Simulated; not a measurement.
## A failed many-body run on GeS (Pnma)

A first try at the G0W0 gap of GeS (Pnma), what the program said, and an input that works.

Main program and level: unnamed code; G0W0 on PBE, plane waves, PAW.

### Step 1. Starting point

It takes space group Pnma (No. 62, orthorhombic). Conventional cell: a = 10.481 Å, b = 3.646 Å, c = 4.299 Å, α = 90.00°, β = 90.00°, γ = 90.00°. Nearest to Ge lie 3 S at 2.44 to 2.45 Å. S has 3 Ge at 2.44 to 2.45 Å nearest. Farther neighbours and most contacts between anions are not listed.

As a file:

```cif
data_structure
_symmetry_space_group_name_H-M 'P 1'
_symmetry_Int_Tables_number 1
_cell_length_a 10.4810
_cell_length_b 3.6460
_cell_length_c 4.2990
_cell_angle_alpha 90.000
_cell_angle_beta 90.000
_cell_angle_gamma 90.000
_cell_volume 164.28
loop_
_atom_site_label
_atom_site_type_symbol
_atom_site_fract_x
_atom_site_fract_y
_atom_site_fract_z
_atom_site_occupancy
Ge1 Ge 0.12210 0.25000 0.12770 1
Ge2 Ge 0.37790 0.75000 0.62770 1
Ge3 Ge 0.62210 0.25000 0.37230 1
Ge4 Ge 0.87790 0.75000 0.87230 1
S5 S 0.84950 0.25000 0.50230 1
S6 S 0.65050 0.75000 0.00230 1
S7 S 0.34950 0.25000 0.99770 1
S8 S 0.15050 0.75000 0.49770 1
```

The cell and positions come from the Crystallography Open Database and are kept as given unless a step says otherwise. The default PAW set here is soft_2. Its files were made with PBE.

### Step 2. First try

input.yaml

```yaml
crystal:
  lattice:
    - [10.481, 0.0, 0.0]
    - [0.0, 3.646, 0.0]
    - [0.0, 0.0, 4.299]
  atoms:
    - { symbol: Ge, position: [0.1221, 0.25, 0.1277] }
    - { symbol: Ge, position: [0.3779, 0.75, 0.6277] }
    - { symbol: Ge, position: [0.6221, 0.25, 0.3723] }
    - { symbol: Ge, position: [0.8779, 0.75, 0.8723] }
    - { symbol: S, position: [0.8495, 0.25, 0.5023] }
    - { symbol: S, position: [0.6505, 0.75, 0.0023] }
    - { symbol: S, position: [0.3495, 0.25, 0.9977] }
    - { symbol: S, position: [0.1505, 0.75, 0.4977] }
kpoints:
  mp_grid: { grid: [2, 4, 4] }
hamiltonian:
  xc: pbe
scf:
  occupations: { method: fixed }
gw:
  n_empty_bands: 4
  ecut_chi: 40
  qp_bands: [v2, c2]
  qp_kpoints: band_edges
  screening: { model: contour_deformation }
```

On the command line:

```bash
> dft run input.yaml --threads 3 --pin off --max-ram 92160MiB --backend cuda --events-out ev --progress --plain --runs-dir out --devices 1 --max-vram 13GiB
```

Numbers of over 12 decimals in the logs are rounded to 6 here.

The program printed:

```text
GPUs: using 1 of 1 available (devices: 1).
Engine: dft, x86_64-unknown-linux-gnu
Pseudopotentials: kind: paw
Pseudopotential: Ge, paw, valence charge 14, recommended cutoff 420 eV (normal), Ge.paw
Pseudopotential: S, paw, valence charge 6, recommended cutoff 420 eV (normal), S.paw
Functional definition: PBE
  parameter kappa = 0.804
  parameter beta = 0.066725
  exchange = pbe_x(kappa = kappa, mu = beta*pi^2/3)
  correlation = pbe_c(beta = beta)
device memory: the entry about to start is reckoned to put 2.4 GiB on a device that reports 56.4 GiB free (of which the cap on the GPU budget leaves the run 13.0 GiB)
GPU FFT provider: cuFFT
GPU libraries: cuBLAS 13.8.2, cuFFT 12.4.0, cuSOLVER 12.3.4
Crystal: 8 atoms, lattice volume = 164.281 Å³
Basis set: ecut = 420 eV, 3225 PW (Γ)
Bands: 48, of which v1, the nominal top of the filled ones, is band 40 counted from 1 (39 counted from 0)
Symmetry: 8 space group operations
Space group: Pnma (ITA 62), of the structure as read, at distance tolerance 5.5e-5 Å
k-points: 18 of 32
Non-local potential: Ge, projectors of the file, l = 0: 2, l = 1: 2, l = 2: 3, l = 3: 1
Non-local potential: S, projectors of the file, l = 0: 2, l = 1: 2, l = 2: 2
PAW form: soft (Blöchl's): semilocal exchange-correlation on the pseudo side does not see the compensation charge
PAW one-centre angular grid: Ge, 590 points (default); XC on 64 Gauss nodes
PAW one-centre angular grid: S, 110 points (default); XC on 64 Gauss nodes
Initial density: superposition of atomic densities (neutral atoms: chi_scale 0, normalization atom), corrected by the library's trained network
Initial wavefunctions: pseudopotential atomic-orbital guess
GPU buffer pool allocated for 54000 grid points (all kernels)
GPU transforms: local potential and band sums: pruned to the plane-wave sphere, on 72×25×30
Functional: x = pbe(κ = 0.804, μ = 0.219515), c = pbe(β = 0.066725)
SCF iter   1: F=—  HF=-20790.263277 eV  |F-HF|=—  |Δ(HF+E_count)|=         —  Δρ=1.66e-3  dr2=7.45e-3  ethr=1.77e-3  ⟨swp⟩=4.9  Hψ=2842  notcnv=0  defer=91
preconditioner: auto → Resta (q_TF=auto, 2.420 Å⁻¹)  ε∞=3.0  [insulator: Δε(μ)=1.106 eV  Ē_g=18.227 eV  n_scr=44 (ndim 8)  ℏωp=25.9 eV  f_vac=0.000  ε∞_Penn≈3.0]
SCF iter   2: F=—  HF=-20790.260384 eV  |F-HF|=—  |Δ(HF+E_count)|=   2.89e-3  Δρ=7.18e-4  dr2=7.38e-4  ethr=9.31e-6  ⟨swp⟩=2.3  Hψ=1306  notcnv=0  defer=103
SCF iter   3: F=—  HF=-20790.260783 eV  |F-HF|=—  |Δ(HF+E_count)|=   3.99e-4  Δρ=2.79e-4  dr2=8.75e-5  ethr=9.22e-7  ⟨swp⟩=2.0  Hψ=1138  notcnv=0  defer=102
SCF iter   4: F=—  HF=-20790.260886 eV  |F-HF|=—  |Δ(HF+E_count)|=   1.03e-4  Δρ=7.21e-5  dr2=6.84e-6  ethr=1.09e-7  ⟨swp⟩=2.0  Hψ=1528  notcnv=0  defer=63
SCF iter   5: F=—  HF=-20790.260887 eV  |F-HF|=—  |Δ(HF+E_count)|=   1.17e-6  Δρ=2.15e-5  dr2=6.51e-7  ethr=8.55e-9  ⟨swp⟩=2.0  Hψ=1528  notcnv=0  defer=65
SCF iter   6: F=-20790.260888 eV  HF=-20790.260888 eV  |F-HF|=8.83e-8  |Δ(HF+E_count)|=   5.79e-7  Δρ=7.03e-6  dr2=5.69e-8  ethr=1.25e-10  ⟨swp⟩=8.8  Hψ=2925  notcnv=0
SCF 1 converged in 6 iterations: F = -20790.260888 eV  dr2 = 5.69e-8
[...]
device memory: the entry about to start is reckoned to put 2.9 GiB (of the 3.0 GiB reckoned in all, the device holds 0.1 GiB already) on a device that reports 58.0 GiB free (of which the cap on the GPU budget leaves the run 12.9 GiB)
NSCF: frozen V_eff on 18 k-points
[...]
device memory: the entry about to start is reckoned to put 2.2 GiB on a device that reports 59.5 GiB free (of which the cap on the GPU budget leaves the run 13.0 GiB)
NSCF: frozen V_eff on 18 k-points
G₀W₀ screening: q 1/18
[... further progress lines ...]
SCF converged after 6 iterations
Free energy (F): -20790.260888 eV
Harris-Foulkes:  -20790.260888 eV  (|F-HF|=8.83e-8)
Internal energy: -20790.260888 eV  (E = F + TS)
E sigma→0 (E₀):  -20790.260888 eV
Fermi energy:    7.566036 eV
[...]
eigenvalues of the whole cell's RPA ε∞ on this k-mesh (on a slab, of 1 + 4πα/V) = 8.4498, 8.8038, 13.7636; static W/v taken at q = 0 is 0.101817
  gw.qp_kpoints: band_edges: 12 of 18 stored k-points solved, in 2 passes; an edge of the gap read off the rows below is read off those points alone
    valence top: of the k-points left out ik 5 came nearest to being solved in a further pass, in band 39 (counted from 1, as in the quasiparticle table): it holds the edge there only if its correction is more favourable than any solved in that band by at least 0.507 eV; those differ by 0.478 eV
    conduction bottom: of the k-points left out ik 7 came nearest to being solved in a further pass, in band 41 (counted from 1, as in the quasiparticle table): it holds the edge there only if its correction is more favourable than any solved in that band by at least 0.560 eV; those differ by 0.298 eV
  `?` marks the rows in doubt; gw_qp.tsv's column doubts and the gw_qp event give each row's grounds
    ik  band        ε_KS         Σx   Σc(E_QP)       V_xc       Z   E_QP_lin       E_QP  E_QP is
     0    39      6.7253   -16.7438     2.7547   -14.5697  0.7435     7.2956     7.3059  root
     0    40      7.5660   -17.0006     2.4218   -15.4705  0.7684     8.4407     8.4577  root
     0    41      8.6927    -8.5104    -1.6764   -12.1730  0.8170    10.7883    10.6790  root ?
     0    42     10.1448    -7.7734    -2.0399   -11.9632  0.8118    12.4868    12.2946  root ?
     1    39      7.3105   -16.8323     2.3795   -15.3388  0.7666     8.1792     8.1965  root
     1    40      7.4823   -17.0280     2.3148   -15.5942  0.7675     8.3471     8.3633  root
     1    41      9.0925    -8.4534    -1.7302   -12.3172  0.8202    11.3699    11.2261  root ?
     1    42      9.4677    -9.1418    -1.8656   -13.1848  0.8168    11.8144    11.6451  root ?
     2    39      7.3829   -16.3642     2.0553   -15.3674  0.7762     8.4202     8.4414  root
     2    40      7.3829   -16.3642     2.0553   -15.3674  0.7762     8.4202     8.4414  root
     2    41      9.3024    -9.5743    -1.7567   -13.3753  0.8112    11.4862    11.3466  root ?
     2    42      9.3024    -9.5743    -1.7567   -13.3753  0.8112    11.4862    11.3466  root ?
     3    39      6.9774   -16.2723     2.5162   -14.5368  0.7614     7.7426     7.7581  root
     3    40      7.2252   -16.7428     2.3856   -15.2478  0.7724     8.0983     8.1158  root
     3    41      9.1132    -8.4109    -1.8055   -12.2199  0.8145    11.2389    11.1166  root ?
     3    42      9.1524    -8.5000    -1.7522   -12.4250  0.8221    11.4811    11.3251  root ?
     4    39      6.7962   -16.3693     2.5536   -14.5445  0.7577     7.5110     7.5251  root
     4    40      7.0437   -16.5089     2.4735   -14.8505  0.7657     7.8428     7.8588  root
     4    41      9.0827    -9.1098    -1.7450   -12.9766  0.8180    11.3449    11.2044  root ?
     4    42      9.7581    -8.2180    -1.8881   -12.2875  0.8181    12.1070    11.9396  root ?
     6    39      6.4590   -16.1717     2.4990   -14.3482  0.7516     7.1216     7.1345  root
     6    40      6.4590   -16.1717     2.4990   -14.3482  0.7516     7.1216     7.1345  root
     6    41      9.1265    -8.0841    -1.7984   -11.8454  0.8149    11.2080    11.0894  root ?
     6    42      9.1265    -8.0841    -1.7984   -11.8454  0.8149    11.2080    11.0894  root ?
     9    39      7.2042   -16.9458     2.5562   -15.1459  0.7581     7.9464     7.9605  root
     9    40      7.2042   -16.9458     2.5562   -15.1459  0.7581     7.9464     7.9605  root
     9    41      9.9830    -7.8415    -2.0012   -12.0202  0.8155    12.3468    12.1606  root ?
     9    42      9.9830    -7.8415    -2.0012   -12.0202  0.8155    12.3468    12.1606  root ?
[...]
12    40      7.1238   -16.7022     2.4830   -15.0361  0.7655     7.9249     7.9406  root
[...]
12    42      9.4328    -8.9026    -1.8153   -12.7979  0.8123    11.6594    11.5129  root ?
    13    39      6.9379   -16.6208     2.5521   -14.7959  0.7592     7.6517     7.6651  root
    13    40      6.9379   -16.6208     2.5521   -14.7959  0.7592     7.6517     7.6651  root
    13    41      9.9420    -9.1250    -1.9095   -13.2951  0.8126    12.3808    12.2026  root ?
    13    42      9.9420    -9.1250    -1.9095   -13.2951  0.8126    12.3808    12.2026  root ?
    15    39      6.0847   -15.8776     2.5632   -13.9329  0.7430     6.6907     6.7031  root
    15    40      6.0847   -15.8776     2.5632   -13.9329  0.7430     6.6907     6.7031  root
    15    41      9.4021    -9.1269    -1.8081   -13.0221  0.8135    11.6419    11.4892  root ?
    15    42      9.4021    -9.1269    -1.8081   -13.0221  0.8135    11.6419    11.4892  root ?
```

It took 17 s on 1 × NVIDIA H100 80GB HBM3 (shared by 6 runs) with 3 threads of AMD EPYC 7R13 (Zen 3), shared host; peak memory 1.1 GiB.

Q: What is the fault?

The run ended normally, though the input holds a fault or crude settings.

The fault: four empty bands in G0W0. The sums over empty states are cut off almost at the gap, so screening and correlation are far from complete.

It printed a gap of 2.22 eV, which is an artefact of the settings.

### Step 3. A better input

G0W0 replaces the xc potential by the self-energy, built once from these orbitals. Only a window of levels is corrected, while the sums run over the empty bands that the input names.

input.yaml, as its differences from that of step 2:

```diff
@@ -21,4 +21,4 @@
 gw:
-  n_empty_bands: 4
-  ecut_chi: 40
+  n_empty_bands: 490
+  ecut_chi: 120
   qp_bands: [v2, c2]
```

The program printed:

```text
GPUs: using 1 of 1 available (devices: 1).
[...]
GPU FFT provider: cuFFT
GPU libraries: cuBLAS 13.8.2, cuFFT 12.4.0, cuSOLVER 12.3.4
Crystal: 8 atoms, lattice volume = 164.281 Å³
Basis set: ecut = 420 eV, 3225 PW (Γ)
Bands: 48, of which v1, the nominal top of the filled ones, is band 40 counted from 1 (39 counted from 0)
[... 1 set-up line as in the run before ...]
[...]
k-points: 18 of 32
[...]
GPU buffer pool allocated for 54000 grid points (all kernels)
[...]
SCF iter   1: F=—  HF=-20790.263277 eV  |F-HF|=—  |Δ(HF+E_count)|=         —  Δρ=1.66e-3  dr2=7.45e-3  ethr=1.77e-3  ⟨swp⟩=4.9  Hψ=2842  notcnv=0  defer=91
[...]
SCF iter   6: F=-20790.260888 eV  HF=-20790.260888 eV  |F-HF|=8.83e-8  |Δ(HF+E_count)|=   5.79e-7  Δρ=7.03e-6  dr2=5.69e-8  ethr=1.25e-10  ⟨swp⟩=8.8  Hψ=2925  notcnv=0
SCF 1 converged in 6 iterations: F = -20790.260888 eV  dr2 = 5.69e-8
[...]
0    39      6.7253   -16.7438     1.7411   -14.5697  0.7386     6.2885     6.2923  root
     0    40      7.5660   -17.0006     1.1886   -15.4705  0.7481     7.2229     7.2246  root
     0    41      8.6927    -8.5104    -3.6021   -12.1730  0.7743     8.7533     8.7532  root
     0    42     10.1448    -7.7734    -4.1203   -11.9632  0.7654    10.2144    10.2143  root
     1    39      7.3105   -16.8323     1.1547   -15.3388  0.7485     6.9700     6.9717  root
     1    40      7.4823   -17.0280     1.0977   -15.5942  0.7490     7.1446     7.1462  root
     1    41      9.0925    -8.4534    -3.7648   -12.3172  0.7716     9.1916     9.1914  root
     1    42      9.4677    -9.1418    -3.9197   -13.1848  0.7719     9.5912     9.5909  root
[...]
15    39      6.0847   -15.8776     1.4853   -13.9329  0.7421     5.6209     5.6253  root
    15    40      6.0847   -15.8776     1.4853   -13.9329  0.7421     5.6209     5.6253  root
    15    41      9.4021    -9.1269    -3.7927   -13.0221  0.7683     9.5047     9.5045  root
    15    42      9.4021    -9.1269    -3.7927   -13.0221  0.7683     9.5047     9.5045  root
[key lines of the parts left out:]
SCF converged after 6 iterations
Free energy (F): -20790.260888 eV
Fermi energy:    7.566036 eV
```

Elapsed: 45 s, on 1 × NVIDIA H100 80GB HBM3 (shared by 6 runs) with 3 threads; peak memory 2.3 GiB.

This step gave:

| Property | Result |
| --- | --- |
| bands summed | 530 |
| RPA ε∞ on this mesh (eigenvalues) | 11.06, 11.59, 16.03 |
| plane waves in the screening matrix | 487 |
| q-points in the mesh | 32 |
| G0W0 gap on the mesh | 1.529 eV |
| k of the valence top | 0, 0, 0 |
| k of the conduction bottom | 0, 0, 0 |
| starting gap on the mesh | 1.127 eV |
| Z at the valence top | 0.7481 |
| Z at the conduction bottom | 0.7743 |
| least direct G0W0 gap on the computed points | 1.529 eV |

The gap on the mesh goes from 1.13 eV to 1.53 eV, a correction of +0.40 eV. Between the two edge states, bare exchange in place of the xc potential would open the gap by 5.19 eV, and correlation takes back 4.79 eV.

### Step 4. Results

| Item | Value |
| --- | --- |
| first try | converged after 17 s |
| better run | G0W0 gap on the mesh 1.53 eV (2×4×4 mesh, 490 empty bands, screening to 120 eV) |

The second run differs in: empty bands and screening cutoff (eV). Bands and cutoff are finite, so the gap is not at the basis limit. The miss can reach some tenths of an eV and take either sign; the mesh is an error of its own. The 2×4×4 mesh is coarse for this cell (its supercell is 15 Å along the shortest edge). The RPA ε∞ on it, from the PBE start, is 11.06, 11.59 and 16.03; such meshes misread the long-range screening, most where the gap is narrow. The many-body steps are scalar-relativistic: spin-orbit coupling is not in them.

[Paths, hosts, dates, memory and timing lines, banners, echoed tables and standing remarks are left out of the program output.]

[Logs are printed without paths, hosts, clocks, repeated set-up lines and the standing remarks that a program may print on its own settings, such as how far it seeks lower states.]

[Runs of the session that timed out or met a known fault of the program may be left out.]

[Cells called generated may have been cut or substituted from an entry of the Crystallography Open Database or the Materials Project.]

[Hosts, paths, dates, database ids (printed as entryN), source tags and the programs' standing remarks are cut or masked in the printed files.]
